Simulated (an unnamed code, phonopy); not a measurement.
Computed results, one entry a study.

**Grüneisen parameters and expansion of C (Diamond, Fd-3m)**

Symmetry: Fd-3m, No. 227, cubic system. Conventional cell: a = 3.532 Å, b = 3.532 Å, c = 3.532 Å, α = 90.00°, β = 90.00°, γ = 90.00°. C has 4 C at 1.53 Å nearest.

```xyz
2
Lattice="0.0000 1.7659 1.7659 1.7659 0.0000 1.7659 1.7659 1.7659 0.0000" Properties=species:S:1:pos:R:3 pbc="T T T"
C     0.0000    0.0000    0.0000
C     0.8829    0.8829    0.8829
```

| Item | Value |
| --- | --- |
| method | DFT LDA, scalar-relativistic, plane waves, PAW |
| program | unnamed code and phonopy 4.10.0 |
| settings of one run | cutoff 420 eV, 12×12×12 k-mesh, fixed occupations, search for lower states off, 6×6×6 q-mesh, PAW set soft 2 |
| cost | 15 runs, 2.8 min in all on 8 threads of Arm Neoverse V2, shared host (the runs of this entry) |
| volume expansion coefficient at 300 K | 3.16 1e-6/K |
| isothermal bulk modulus at 300 K | 456.2 GPa |
| C_P at 300 K | 6.242 J/mol-atom/K |
| Grüneisen parameter at 300 K | 0.773 |
| mean mode Grüneisen parameter at 300 K | 0.757 |

Near room temperature C (Diamond) expands by 3.16 × 10⁻⁶/K in volume by LDA, with C_P = 6.24 J/(mol K) per mole of atoms and B_T = 456 GPa. C_P at room temperature is 25 % of the classical 3R an atom, so the stiffest modes are still partly frozen out.

[Logs are printed without paths, hosts, clocks, repeated set-up lines and the standing remarks that a program may print on its own settings, such as how far it seeks lower states.]

[Hosts, paths, dates, database ids (printed as entryN), source tags and the programs' standing remarks are cut or masked in the printed files.]

[A step with changed settings may run another functional than the one named; its input shows which.]
